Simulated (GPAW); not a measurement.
**A GW run on WO3 (P6/mmm) in GPAW, with inputs changed**

Aim: change inputs of a GW run on WO3 (P6/mmm) and see what moves.

Main program and level: GPAW 26.7.0; LDA and many-body steps on it, plane waves.

### Step 1. The starting structure

It takes space group P6/mmm (No. 191, hexagonal). Conventional cell: a = 7.298 Å, b = 7.298 Å, c = 3.899 Å, α = 90.00°, β = 90.00°, γ = 120.00°. Nearest to W lie 6 O at 1.89 to 1.95 Å. Nearest to O lie 2 W at 1.95 Å. O has 2 W at 1.89 Å nearest. Farther neighbours and most contacts between anions are not listed.

Structure file:

```cif
data_structure
_symmetry_space_group_name_H-M 'P 1'
_symmetry_Int_Tables_number 1
_cell_length_a 7.2980
_cell_length_b 7.2980
_cell_length_c 3.8990
_cell_angle_alpha 90.000
_cell_angle_beta 90.000
_cell_angle_gamma 120.000
_cell_volume 179.84
loop_
_atom_site_label
_atom_site_type_symbol
_atom_site_fract_x
_atom_site_fract_y
_atom_site_fract_z
_atom_site_occupancy
W1 W 0.50000 0.00000 0.00000 1
W2 W 0.50000 0.50000 0.00000 1
W3 W 0.00000 0.50000 0.00000 1
O4 O 0.50000 0.00000 0.50000 1
O5 O 0.50000 0.50000 0.50000 1
O6 O 0.00000 0.50000 0.50000 1
O7 O 0.21200 0.42400 0.00000 1
O8 O 0.78800 0.21200 0.00000 1
O9 O 0.57600 0.78800 0.00000 1
O10 O 0.78800 0.57600 0.00000 1
O11 O 0.21200 0.78800 0.00000 1
O12 O 0.42400 0.21200 0.00000 1
```

The cell and positions come from the Crystallography Open Database and are kept as given unless a step says otherwise. Spin-orbit coupling is left out unless a step names it.

### Step 2. Base

This step: GPAW 26.7.0; G0W0 on LDA, plane waves, PAW.

G0W0 replaces the xc potential by the self-energy, built once from these orbitals. Only a window of levels is corrected, while the sums run over the empty bands that the input names.

Contents of run.py:

```python
import json
import numpy as np
from gpaw.mpi import world
from gpaw.response.g0w0 import G0W0

gw = G0W0('full.gpw',
    filename='gw',
    kpts=[0, 2],
    bands=(46, 50),
    ecut=60,
    nbands=189,
    integrate_gamma='WS',
    ppa=True)
gw.calculate()
res = {mode: {k: v for k, v in r.items() if k != 'sigma_eskwn'}
       for mode, r in gw.all_results.items()}

if world.rank == 0:
    with open('result.json', 'w') as f:
        json.dump(res, f, default=lambda x: x.tolist())
```

Command:

```sh
mpirun -n 8 gpaw python run.py
```

Numbers of over 12 decimals in the logs are rounded to 6 here.

Output:

```text
Using integrator: PointIntegrator
FrequencyGridDescriptor(from 0.000+0.000j to 0.000+27.211j eV, 2 points)
Nonperiodic BCs:  [False False False]
Using integrator: PointIntegrator
FrequencyGridDescriptor(from 0.000+0.000j to 0.000+27.211j eV, 2 points)
Nonperiodic BCs:  [False False False]
  ___  _ _ _
 |   || | | |
 | | || | | |
 |__ ||_____|
 |___|

BZ k-points: Symmetries present (total): 24

  [... matrices ...]
36 k-points: 3 x 3 x 4 Monkhorst-Pack grid + [0.000000,0.000000,1/8]
9 k-points in the irreducible part of the Brillouin zone
       k-points in crystal coordinates                weights
   0:     0.00000000    0.00000000    0.00000000          1/36
   1:     0.00000000    0.00000000    0.25000000          2/36
   2:     0.00000000    0.00000000    0.50000000          1/36
   3:     0.33333333    0.00000000    0.00000000          6/36
   4:     0.33333333    0.00000000    0.25000000         12/36
   5:     0.33333333    0.00000000    0.50000000          6/36
   6:     0.33333333    0.33333333    0.00000000          2/36
   7:     0.33333333    0.33333333    0.25000000          4/36
   8:     0.33333333    0.33333333    0.50000000          2/36

Distributing spins, k-points and bands (1 x 2 x 4) over 8 processes
Number of blocks: 1

Quasi particle states:
k-points (IBZ indices): [0, 2]
Band range: (46, 50)
  [... matrices ...]
Computational parameters:
Plane wave cut-off: 60 eV
Number of bands: 189
Coulomb cutoff: None
Broadening: 0.1 eV

fxc modes: GW
Kernel: RPA
Using Godby-Needs plasmon-pole approximation:
  Fitting energy: i*E0, E0 = 1.000 Hartree
Summing all q:

Calculating screened Coulomb potential
No Coulomb truncation
FrequencyGridDescriptor(from 0.000+0.000j to 0.000+27.211j eV, 2 points)
Removing empty qpoint cache files...

Calculating chi0 body with:
    Ground state adapter containing:
    Number of spins: 1
    Number of kpoints: 36
    Number of irreducible kpoints: 9
    Number of completely occupied states: 48
    Number of partially occupied states: 48
    Occupied states memory: 31.0078125 M / cpu

    Linear response parametrization:
    q_c: [0.0, 0.0, 0.0]
    Number of frequency points: 2
    Planewave cutoff: 60.0
    Number of bands: 189
    Number of planewaves: 203
    Broadening (eta): 1e-06
    comm.size: 8
    kncomm.size: 8
    blockcomm.size: 1

    Memory estimate of potentially large arrays:
        chi0_wGG: 1.257599 M / cpu
Integrating chi0 body.

Symmetries of q_c:
    Direct symmetries (Uq -> q): 24
    Indirect symmetries (TUq -> q): 0
In total 24 allowed symmetries.

  [... matrices ...]
9 groups of equivalent kpoints. 75.0% reduction.

Integral kind: response function
Integrating chi0 head and wings.

Symmetries of q_c:
    Direct symmetries (Uq -> q): 24
    Indirect symmetries (TUq -> q): 0
In total 24 allowed symmetries.

  [... matrices ...]
9 groups of equivalent kpoints. 75.0% reduction.

Integral kind: response function wings

Calculating chi0 body with:
    Ground state adapter containing:
    Number of spins: 1
    Number of kpoints: 36
    Number of irreducible kpoints: 9
    Number of completely occupied states: 48
    Number of partially occupied states: 48
    Occupied states memory: 31.0078125 M / cpu

    Linear response parametrization:
[... the further q-points ...]

Results:
f:      Occupation numbers
eps:     KS-eigenvalues [eV]
vxc:     KS vxc [eV]
exx:     Exact exchange [eV]
sigma:   Self-energies [eV]
dsigma:  Self-energy derivatives
Z:       Renormalization factors
qp:      QP-energies [eV]

k-point 0 (0): (0.000, 0.000, 0.000)                GW
band       f     eps     vxc     exx   sigma  dsigma       Z      qp
                                                                   GW
  46   1.000   1.002 -20.920 -25.514   5.044  -0.343   0.744   1.337
  47   1.000   1.002 -20.920 -25.514   5.044  -0.343   0.744   1.337
  48   0.000   2.396 -20.489 -15.586  -3.112  -0.236   0.809   3.845
  49   0.000   2.517 -20.694 -15.682  -3.186  -0.237   0.809   3.993

k-point 1 (2): (0.000, 0.000, 0.500)                GW
band       f     eps     vxc     exx   sigma  dsigma       Z      qp
                                                                   GW
  46   1.000   1.911 -21.493 -26.176   5.234  -0.344   0.744   2.321
  47   1.000   1.911 -21.493 -26.176   5.234  -0.344   0.744   2.321
  48   0.000   4.310 -22.550 -17.507  -2.988  -0.266   0.790   5.933
  49   0.000   4.310 -22.550 -17.507  -2.988  -0.266   0.790   5.933
```

Wall time 2.1 min (8 MPI ranks of Arm Neoverse V2, shared host); peak memory 5.1 GiB; 17 min of CPU time.

Numbers from this step:

- G0W0 gap on the points computed: 1.523 eV
- least direct G0W0 gap on the computed points: 2.508 eV
- Z at the valence top: 0.7442
- Z at the conduction bottom: 0.8091
- starting gap on the mesh: 0.4842 eV
- k of the valence top: 0, 0, 0.5
- k of the conduction bottom: 0, 0, 0

The gap on the mesh goes from 0.48 eV to 1.52 eV, a correction of +1.04 eV.

### Step 3. Treatment of q = 0

Changes to run.py since step 2:

```diff
@@ -9,5 +9,5 @@
     bands=(46, 50),
-    ecut=60,
-    nbands=189,
-    integrate_gamma='WS',
+    ecut=80,
+    nbands=292,
+    integrate_gamma='reciprocal',
     ppa=True)
```

Command:

```sh
mpirun -n 8 gpaw python run.py
```

Output:

```text
Using integrator: PointIntegrator
FrequencyGridDescriptor(from 0.000+0.000j to 0.000+27.211j eV, 2 points)
Nonperiodic BCs:  [False False False]
Using integrator: PointIntegrator
FrequencyGridDescriptor(from 0.000+0.000j to 0.000+27.211j eV, 2 points)
Nonperiodic BCs:  [False False False]
  ___  _ _ _
 |   || | | |
 | | || | | |
 |__ ||_____|
 |___|

BZ k-points: Symmetries present (total): 24

  [... matrices ...]
36 k-points: 3 x 3 x 4 Monkhorst-Pack grid + [0.000000,0.000000,1/8]
9 k-points in the irreducible part of the Brillouin zone
       k-points in crystal coordinates                weights
   0:     0.00000000    0.00000000    0.00000000          1/36
   1:     0.00000000    0.00000000    0.25000000          2/36
   2:     0.00000000    0.00000000    0.50000000          1/36
[...]
7:     0.33333333    0.33333333    0.25000000          4/36
   8:     0.33333333    0.33333333    0.50000000          2/36

Distributing spins, k-points and bands (1 x 2 x 4) over 8 processes
Number of blocks: 1

Quasi particle states:
k-points (IBZ indices): [0, 2]
Band range: (46, 50)
  [... matrices ...]
Computational parameters:
Plane wave cut-off: 80 eV
Number of bands: 292
Coulomb cutoff: None
Broadening: 0.1 eV

fxc modes: GW
Kernel: RPA
Using Godby-Needs plasmon-pole approximation:
  Fitting energy: i*E0, E0 = 1.000 Hartree
Summing all q:

Calculating screened Coulomb potential
No Coulomb truncation
FrequencyGridDescriptor(from 0.000+0.000j to 0.000+27.211j eV, 2 points)
Removing empty qpoint cache files...

Calculating chi0 body with:
    Ground state adapter containing:
    Number of spins: 1
    Number of kpoints: 36
    Number of irreducible kpoints: 9
    Number of completely occupied states: 48
    Number of partially occupied states: 48
[...]
Number of frequency points: 2
    Planewave cutoff: 80.0
    Number of bands: 292
    Number of planewaves: 281
    Broadening (eta): 1e-06
    comm.size: 8
    kncomm.size: 8
    blockcomm.size: 1

    Memory estimate of potentially large arrays:
        chi0_wGG: 2.409698 M / cpu
Integrating chi0 body.

Symmetries of q_c:
    Direct symmetries (Uq -> q): 24
    Indirect symmetries (TUq -> q): 0
In total 24 allowed symmetries.

  [... matrices ...]
9 groups of equivalent kpoints. 75.0% reduction.

Integral kind: response function
Integrating chi0 head and wings.

Symmetries of q_c:
    Direct symmetries (Uq -> q): 24
    Indirect symmetries (TUq -> q): 0
In total 24 allowed symmetries.

  [... matrices ...]
9 groups of equivalent kpoints. 75.0% reduction.

Integral kind: response function wings

Calculating chi0 body with:
    Ground state adapter containing:
    Number of spins: 1
    Number of kpoints: 36
    Number of irreducible kpoints: 9
    Number of completely occupied states: 48
    Number of partially occupied states: 48
    Occupied states memory: 31.0078125 M / cpu

    Linear response parametrization:
[... the further q-points ...]

Results:
f:      Occupation numbers
eps:     KS-eigenvalues [eV]
vxc:     KS vxc [eV]
exx:     Exact exchange [eV]
sigma:   Self-energies [eV]
dsigma:  Self-energy derivatives
Z:       Renormalization factors
qp:      QP-energies [eV]

k-point 0 (0): (0.000, 0.000, 0.000)                GW
band       f     eps     vxc     exx   sigma  dsigma       Z      qp
                                                                   GW
  46   1.000   1.002 -20.920 -25.514   4.894  -0.344   0.744   1.225
  47   1.000   1.002 -20.920 -25.514   4.893  -0.344   0.744   1.225
  48   0.000   2.396 -20.489 -15.586  -3.286  -0.238   0.808   3.702
[...]
k-point 1 (2): (0.000, 0.000, 0.500)                GW
band       f     eps     vxc     exx   sigma  dsigma       Z      qp
                                                                   GW
[...]
48   0.000   4.310 -22.550 -17.507  -3.118  -0.268   0.789   5.827
  49   0.000   4.310 -22.550 -17.507  -3.118  -0.268   0.789   5.827
```

Run time: 3.7 min. Hardware: 8 MPI ranks; peak memory 6.2 GiB.

This step gave:

```yaml
g0w0_gap_on_the_points_computed: 1.501 eV
least_direct_g0w0_gap_on_the_computed_points: 2.476 eV
z_at_the_valence_top: 0.7432
z_at_the_conduction_bottom: 0.8078
starting_gap_on_the_mesh: 0.4842 eV
k_of_the_valence_top: 0, 0, 0.5
k_of_the_conduction_bottom: 0, 0, 0
```

Against G0W0 in GPAW (3×3×4 mesh, 189 bands, screening to 60 eV, Godby-Needs plasmon pole), the gap moves by −0.023 eV.

### Step 4. Correction for sheets without truncation

Changes to run.py since step 3:

```diff
@@ -11,4 +11,5 @@
     nbands=292,
-    integrate_gamma='reciprocal',
-    ppa=True)
+    integrate_gamma='sphere',
+    ppa=True,
+    q0_correction=True)
 gw.calculate()
```

Command:

```sh
mpirun -n 8 gpaw python run.py
```

Output:

```text
Using integrator: PointIntegrator
FrequencyGridDescriptor(from 0.000+0.000j to 0.000+27.211j eV, 2 points)
Nonperiodic BCs:  [False False False]
Using integrator: PointIntegrator
FrequencyGridDescriptor(from 0.000+0.000j to 0.000+27.211j eV, 2 points)
Nonperiodic BCs:  [False False False]

--- the script ended with ---
AssertionError
```

Run time: 12 s. Hardware: 8 MPI ranks; peak memory 1.5 GiB.

The run stopped with an error after 12 s.

The fault put into this input: correction for sheets without truncation.

### Step 5. Side by side

Times are wall times on 8 MPI ranks of Arm Neoverse V2, shared host, good to a factor of about two.

| run | mesh | bands | screening cutoff (eV) | DFT gap (eV) | gap on the mesh (eV) | direct (eV) | time |
| --- | --- | --- | --- | --- | --- | --- | --- |
| base | 3×3×4 | 189 | 60 | 0.484 | 1.523 | 2.508 | 2.1 min |
| treatment of q = 0 | 3×3×4 | 292 | 80 | 0.484 | 1.501 | 2.476 | 3.7 min |

### Step 6. Outcome

```json
{
  "base": "1.523 eV",
  "treatment of q = 0": "1.501 eV",
  "known limits": "not at the basis limit; no spin-orbit coupling; coarse k mesh"
}
```

In words: Treatment of q = 0: −0.023 eV against base (keys changed: ecut_chi, nbands and integrate_gamma; the shift is their joint effect). Bands and cutoff are finite, so the gap is not at the basis limit. The miss can reach some tenths of an eV and take either sign; the mesh is an error of its own. These stock PAW sets were not made for GW; the filled d or f shell of W lies in the frozen core, which bears on start and correction. In the G0W0 runs levels were corrected at 2 k points alone, so a gap called «on the mesh» is the least over those, and an edge elsewhere would be missed. The 3×3×4 mesh is coarse for this cell, which bears on the long-range parts of exchange and screening. The many-body steps are scalar-relativistic: spin-orbit coupling is not in them.

[Paths, hosts, dates, memory and timing lines, banners, echoed tables and standing remarks are left out of the program output.]

[Logs are printed without paths, hosts, clocks, repeated set-up lines and the standing remarks that a program may print on its own settings, such as how far it seeks lower states.]

[Runs of the session that timed out or met a known fault of the program may be left out.]

[Hosts, paths, dates, database ids (printed as entryN), source tags and the programs' standing remarks are cut or masked in the printed files.]
